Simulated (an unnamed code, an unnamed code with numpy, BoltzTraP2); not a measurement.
# Band extrema and thermoelectric coefficients of MgO (Periclase), part 2 of 2

Wanted: the gap, valleys, effective masses and constant-relaxation-time transport of MgO (Periclase).

unnamed code; DFT PBEsol, scalar-relativistic, plane waves, PAW.

So far, gap on the ground-state mesh (eV): step 2 (a first look on a coarse mesh) 4.60; step 5 (k-mesh 10×10×10, smearing width 0.01 eV, other band count) 4.60.

The database entry behind the starting cell differs from later determinations by our own check (about 0.1 % long), so it need not match the best structure at ambient conditions.

## (6) Boltzmann transport at constant relaxation time

Boltzmann transport with one relaxation time: doping only moves the chemical potential, and τ drops out of the Seebeck and Hall coefficients.

This step: DFT PBEsol, scalar-relativistic, plane waves, PAW (unnamed code with numpy post-processing).

This step gave:

- hole density-of-states mass at 300 K: 5.13 m_e, all valleys
- electron density-of-states mass at 300 K: 0.347 m_e, all valleys; rough where light
- gap used: 4.600 eV

Rigid bands, constant relaxation time; rows that the mesh does not resolve are left out; x, y and z agree. Transport, by row, the first 40 of 46 rows:

```tsv
T (K)	doping (cm^-3, + holes)	mu - E_VBM (eV)	S x (uV/K)	sigma/tau x (1/(Ω m s))	kappa_e/tau x (W/(m K s))	S² sigma/tau x (W/(m K² s))	R_H, B along z (cm³/C)	Lorenz number (1e-8 V²/K²)	conductivity mass (m_e)	minority/majority carriers	mean S with tau ~ 1/DOS (uV/K)
300	-1.00e21	5.475	-11.8	5.64e19	4.15e14	7.80e9	-0.00625	2.45	0.5	3.10e-93	-2.6
300	-3.00e20	5.032	-25.1	2.04e19	1.47e14	1.28e10	-0.0208	2.41	0.415	2.80e-85	-10.1
300	-1.00e20	4.817	-48.2	7.42e18	5.22e13	1.72e10	-0.0625	2.35	0.38	3.60e-81	-31.2
300	-3.00e19	4.695	-99.3	2.36e18	1.52e13	2.33e10	-0.208	2.14	0.358	1.30e-78	-68.3
300	-3.00e18	4.592	-265.5	2.41e17	1.36e12	1.70e10	-2.08	1.88	0.351	7.10e-76	-224.6
300	-1.00e18	4.56	-357.3	8.04e16	4.46e11	1.03e10	-6.25	1.85	0.351	7.30e-75	-314.8
300	-1.00e17	4.499	-554.4	8.04e15	4.43e10	2.47e9	-62.5	1.84	0.351	7.80e-73	-511.1
300	1.00e17	0.2063	906.3	1.25e15	6.92e9	1.03e9	81.3	1.84	2.25	7.80e-73	859.9
300	1.00e18	0.1467	707.9	1.25e16	6.92e10	6.27e9	8.13	1.84	2.25	7.80e-75	661.5
300	3.00e18	0.1183	613.3	3.76e16	2.08e11	1.41e10	2.71	1.84	2.25	8.70e-76	566.9
300	1.00e19	0.0869	509.7	1.25e17	6.93e11	3.25e10	0.813	1.84	2.25	7.70e-77	463.5
300	3.00e19	0.0579	415.5	3.76e17	2.08e12	6.49e10	0.271	1.85	2.25	8.40e-78	369.7
300	1.00e20	0.0247	313.3	1.25e18	7.02e12	1.23e11	0.0809	1.87	2.25	7.00e-79	268.8
300	3.00e20	-0.0096	223.2	3.76e18	2.16e13	1.87e11	0.0267	1.92	2.25	6.20e-80	181.7
300	1.00e21	-0.0606	134.3	1.25e19	7.70e13	2.25e11	0.00789	2.06	2.26	2.60e-81	99.1
600	-1.00e21	5.471	-24.3	5.64e19	8.17e14	3.32e10	-0.00624	2.42	0.5	9.40e-47	-7.1
600	-3.00e20	5.027	-49.1	2.02e19	2.82e14	4.88e10	-0.0208	2.33	0.418	1.70e-42	-23.5
600	-1.00e20	4.806	-92.9	7.33e18	9.55e13	6.33e10	-0.0625	2.17	0.385	3.60e-40	-61.2
600	-3.00e19	4.672	-167.9	2.30e18	2.73e13	6.48e10	-0.208	1.98	0.368	1.60e-38	-127.6
600	-1.00e19	4.592	-252.6	7.78e17	8.80e12	4.96e10	-0.624	1.89	0.362	2.30e-37	-208.3
600	-3.00e18	4.521	-352.6	2.34e17	2.60e12	2.92e10	-2.08	1.85	0.361	3.00e-36	-306.8
600	-1.00e18	4.462	-446.2	7.82e16	8.62e11	1.56e10	-6.25	1.84	0.36	2.80e-35	-400
600	-1.00e17	4.342	-644.2	7.83e15	8.60e10	3.25e9	-62.5	1.83	0.36	2.90e-33	-597.7
600	1.00e17	0.4681	997.4	1.23e15	1.39e10	1.23e9	77.9	1.88	2.29	2.90e-33	947.8
600	1.00e18	0.349	799	1.23e16	1.39e11	7.86e9	7.79	1.88	2.29	2.90e-35	749.4
600	3.00e18	0.2922	704.3	3.69e16	4.17e11	1.83e10	2.6	1.88	2.29	3.20e-36	654.7
600	1.00e19	0.2298	600.6	1.23e17	1.39e12	4.44e10	0.779	1.88	2.29	2.90e-37	551.1
600	3.00e19	0.1726	506.2	3.69e17	4.18e12	9.46e10	0.26	1.89	2.29	3.20e-38	456.7
600	1.00e20	0.1089	403.1	1.23e18	1.40e13	2.00e11	0.0778	1.89	2.29	2.80e-39	353.9
600	3.00e20	0.048	310.3	3.69e18	4.23e13	3.55e11	0.0258	1.91	2.29	2.80e-40	261.9
600	1.00e21	-0.0283	212.9	1.22e19	1.45e14	5.54e11	0.00767	1.98	2.31	2.00e-41	166.9
900	-3.00e20	5.017	-72.4	2.00e19	4.01e14	1.05e11	-0.0209	2.23	0.423	4.40e-28	-38.2
900	-1.00e20	4.788	-130	7.19e18	1.33e14	1.21e11	-0.0626	2.06	0.392	2.50e-26	-89.1
900	-3.00e19	4.634	-215.5	2.24e18	3.86e13	1.04e11	-0.209	1.92	0.378	6.10e-25	-169.8
900	-1.00e19	4.531	-304.2	7.54e17	1.26e13	6.98e10	-0.626	1.86	0.374	6.90e-24	-256.4
900	-3.00e18	4.431	-405.9	2.27e17	3.77e12	3.74e10	-2.09	1.84	0.372	8.40e-23	-357.1
900	-1.00e18	4.344	-499.9	7.58e16	1.25e12	1.90e10	-6.26	1.83	0.372	7.70e-22	-451
900	-1.00e17	4.164	-698.1	7.59e15	1.25e11	3.70e9	-62.6	1.83	0.371	7.80e-20	-649
900	1.00e17	0.7519	1054	1.20e15	2.07e10	1.34e9	74.9	1.91	2.34	7.80e-20	999.1
900	1.00e18	0.5733	855.3	1.20e16	2.07e11	8.81e9	7.49	1.91	2.34	7.80e-22	800.7
```

Mean of the diagonal. Seebeck coefficient against p-type doping:

```tsv
p-type doping (cm^-3)	300 K (μV/K)	600 K (μV/K)	900 K (μV/K)
1.0e17	906	997	1054
1.0e18	708	799	855
3.0e18	613	704	761
1.0e19	510	601	657
3.0e19	416	506	562
1.0e20	313	403	459
3.0e20	223	310	366
1.0e21	134	213	266
```

The density of states by energy, zero at the valence-band maximum; read off at these points:

```tsv
energy (eV)	density of states (states/eV/cell)
-1.500	1.62
-1.250	2.52
-1.000	2.69
-0.750	2.87
-0.700	2.90
-0.500	1.65
-0.250	0.888
0.000	0.099
0.250	0
0.500	0
0.750	0
1.000	0
1.250	0
1.500	0
1.750	0
2.000	0
2.250	0
2.500	0
2.750	0
3.000	0
3.250	0
3.500	0
3.750	0
4.000	0
4.250	0
4.500	0
4.750	0.0110
5.000	0.02
5.250	0.0308
5.500	0.04
5.750	0.0477
6.000	0.061
```

Settings: bands on 24×24×24 points, 2526 star functions (5 a point), sums on 120×120×120; no shift of the gap.

The thermal density-of-states mass of electrons, 0.35 mₑ, agrees with 0.34 mₑ from the curvature and the valley count.

## (7) The same bands in BoltzTraP2

BoltzTraP2 reads the same dense bands, as an independent check.

This step: DFT PBEsol, scalar-relativistic, plane waves, PAW; rigid bands, constant relaxation time (BoltzTraP2 26.3.1).

Launch:

```
$ btp2 -vv -n 4 interpolate -m 5 -e -0.15 -E 0.15 boltztrap.boltztrap
$ btp2 -vv -n 4 integrate interpolation.bt2 300:1000:300
```

Numbers of over 12 decimals in the logs are rounded to 6 here.

What it wrote:

```text
[... loader messages cut ...]
INFO    │ successfully loaded a VASP calculation
INFO    │ Fermi energy: 0.377423
INFO    │ Number of independent second-order linear response tensors: 1
INFO    │ Nvalence (before BANDANA) = 16.0
INFO    │ BANDANA output
INFO    │ 5 0.121798 0.292894 True
INFO    │ 6 0.179682 0.292894 True
INFO    │ 7 0.227331 0.292894 True
INFO    │ 8 0.461951 0.714926 True
INFO    │ Nvalence (after BANDANA chops off low and high lying bands) = 6.0
INFO    │ there are 413 irreducible k points in the input
INFO    │ 2065 irreducible k points have been requested
INFO    │ 48 unique rotations
INFO    │ 99120 total k points in the sphere
INFO    │ 2389 irreducible k points have been generated
INFO    │ the interpolation took 1.41 s
INFO    │ about to save the results to <dir>
INFO    │ saving the results took 0.108 s
INFO    │ successfully loaded a BT2 calculation
INFO    │ Fermi energy: 0.377423
INFO    │ sucessfully loaded interpolation.bt2
INFO    │ rebuilding the bands took 0.736 s
INFO    │ computing the DOS took 0.509 s
INFO    │ smoothing the DOS took 0.000687 s
INFO    │ Temperatures: [300. 600. 900.]
INFO    │ Fermi level from DFT: 0.377423
INFO    │ Refined Fermi level: 0.377629
INFO    │ Intrinsic chemical potential for each T: [0.37762864 0.37762864 0.37762864]
INFO    │ Chemical potentials: [0.14824487 0.14871978 0.1491947  ... 0.68679808 0.68727299 0.68774791]
INFO    │ computing the FD moments took 0.413 s
INFO    │ trace output file: interpolation.trace
INFO    │ conductivity/seebeck output file: interpolation.condtens
INFO    │ Hall coefficient output file: interpolation.halltens
INFO    │ JSON output file: interpolation.btj
```

Elapsed: 6.8 s, on 4 threads of Arm Neoverse V2, shared host; peak memory 0.56 GiB.

Resolved: 1.6 or more steps of the interpolation mesh to the thermal or Fermi wavevector, and some 400 points in the thermal shell; interpolated between the rows of .condtens and .halltens to the stated doping; x, y and z agree. Transport, by row:

```tsv
T (K)	doping (cm^-3, + holes)	mu - E_VBM (eV)	S x (uV/K)	sigma/tau x (1/(Ω m s))	kappa_e/tau x (W/(m K s))	R_H xyz, B along z (cm³/C)	resolved by the mesh
300	-1.00e21	5.476	-13.5	5.86e19	3.99e14	-0.00601	yes
300	-3.00e20	5.031	-22.4	2.11e19	1.41e14	-0.0201	no
300	-1.00e20	4.817	-43.9	7.46e18	5.05e13	-0.0622	no
300	-3.00e19	4.696	-105.3	2.35e18	1.48e13	-0.208	no
300	-1.00e19	4.634	-169.4	7.69e17	4.85e12	-0.65	no
300	-1.00e18	4.559	-349.6	7.93e16	4.66e11	-6.34	no
300	1.00e18	0.1467	706.2	1.27e16	7.03e10	8.09	yes
300	1.00e19	0.0869	508.2	1.27e17	7.08e11	0.809	yes
300	3.00e19	0.0579	414.1	3.80e17	2.13e12	0.269	yes
300	1.00e20	0.0246	312.3	1.26e18	7.16e12	0.0807	yes
300	3.00e20	-0.0097	222.9	3.78e18	2.19e13	0.0268	yes
300	1.00e21	-0.0606	134.9	1.25e19	7.72e13	0.00802	yes
600	-1.00e21	5.472	-25	5.67e19	8.13e14	-0.0062	yes
600	-3.00e20	5.026	-47.1	2.03e19	2.82e14	-0.0208	yes
600	-1.00e20	4.807	-93.4	7.30e18	9.66e13	-0.0627	no
600	-3.00e19	4.673	-168.4	2.29e18	2.72e13	-0.209	no
600	-1.00e19	4.592	-252.9	7.67e17	8.82e12	-0.633	yes
600	-1.00e18	4.462	-445.6	7.71e16	8.71e11	-6.34	yes
600	1.00e18	0.349	798.4	1.24e16	1.38e11	7.85	yes
600	1.00e19	0.2298	600.3	1.24e17	1.39e12	0.784	yes
600	3.00e19	0.1726	505.8	3.71e17	4.19e12	0.261	yes
600	1.00e20	0.1089	402.8	1.24e18	1.40e13	0.0783	yes
600	3.00e20	0.048	310.1	3.70e18	4.24e13	0.026	yes
600	1.00e21	-0.0283	212.8	1.23e19	1.45e14	0.00774	yes
900	-1.00e21	5.466	-36.7	5.62e19	1.20e15	-0.00623	yes
900	-3.00e20	5.017	-71.7	2.00e19	4.02e14	-0.0208	yes
900	-1.00e20	4.789	-130.5	7.19e18	1.33e14	-0.0626	yes
900	-3.00e19	4.635	-215.9	2.23e18	3.86e13	-0.209	yes
900	-1.00e19	4.531	-304.6	7.50e17	1.27e13	-0.63	yes
900	-1.00e18	4.344	-500.1	7.52e16	1.26e12	-6.31	yes
900	1.00e18	0.5734	854.6	1.21e16	2.03e11	7.55	yes
900	1.00e19	0.3946	656.6	1.21e17	2.06e12	0.754	yes
900	3.00e19	0.3091	562.1	3.62e17	6.21e12	0.251	yes
900	1.00e20	0.2146	458.7	1.21e18	2.07e13	0.0753	yes
900	3.00e20	0.1262	365.2	3.61e18	6.24e13	0.025	yes
900	1.00e21	0.0218	265.3	1.20e19	2.11e14	0.00744	yes
```

Where its mesh resolves the carriers it lies within 2 µV/K of the own sums, in the mean over directions.

## (8) Outcome

```
gap                                                      : 4.600 eV, direct
valence-band maximum                                     : Γ
conduction-band minimum                                  : Γ
electron masses (mₑ)                                     : 0.34, 0.34, 0.34
hole masses along [100], from the top branch down (mₑ)   : 2.09, 2.09, 0.381
hole masses along [111], from the top branch down (mₑ)   : 3.61, 3.61, 0.33
Seebeck coefficient at 300 K, p-type 1e19 cm⁻³ (x, y, z) : 510, 510, 510 µV/K
```

MgO (Periclase) has a direct gap of 4.60 eV at this level, from Γ to Γ, with conductivity masses of 0.34 mₑ (from the curvature) for electrons and 2.2 mₑ (thermal average) for holes. The conduction valley is nearly isotropic. The valence top is 3-fold degenerate, so holes have several branches whose masses depend on direction. At 1e20 cm⁻³ and 300 K the power factor over τ is larger for holes, by a factor of 7.2; equal relaxation times are assumed, which favours heavy bands. BoltzTraP2 and the finer own interpolation differ by 0 µV/K in the median over 28 shared points, 2 at most. Between 1e17 and 1e18 cm⁻³ the Seebeck coefficient of holes falls by 198 µV/K, the (k/e) ln 10 = 198 µV/K a decade of a non-degenerate gas. Semilocal functionals usually give gaps that are too small, and light masses that are too light along with them. Without spin–orbit coupling the valence top is threefold; the coupling would split off one band and change the heavy-hole masses. Heavy hole masses rest on level differences of a few meV, which the changing plane-wave count disturbs at this cutoff; they can be off by a quarter.

Comparison with the measured values:

```
                 quantity  measured           PBEsol
band gap (least gap) (eV)      7.83  4.60 (-3.23 eV)
```

Measured values from arxiv:0908.1581 (2009).

Verdict: The band gap is off by -3.23 eV: a clear miss. Local and semilocal functionals usually give gaps below the measured ones. Zero-point and thermal motion shift the measured gap.

[Launcher and loader lines and one remark on files are left out of these logs.]

[Logs are printed without paths, hosts, clocks, repeated set-up lines and the standing remarks that a program may print on its own settings, such as how far it seeks lower states.]

[Hosts, paths, dates, database ids (printed as entryN), source tags and the programs' standing remarks are cut or masked in the printed files.]
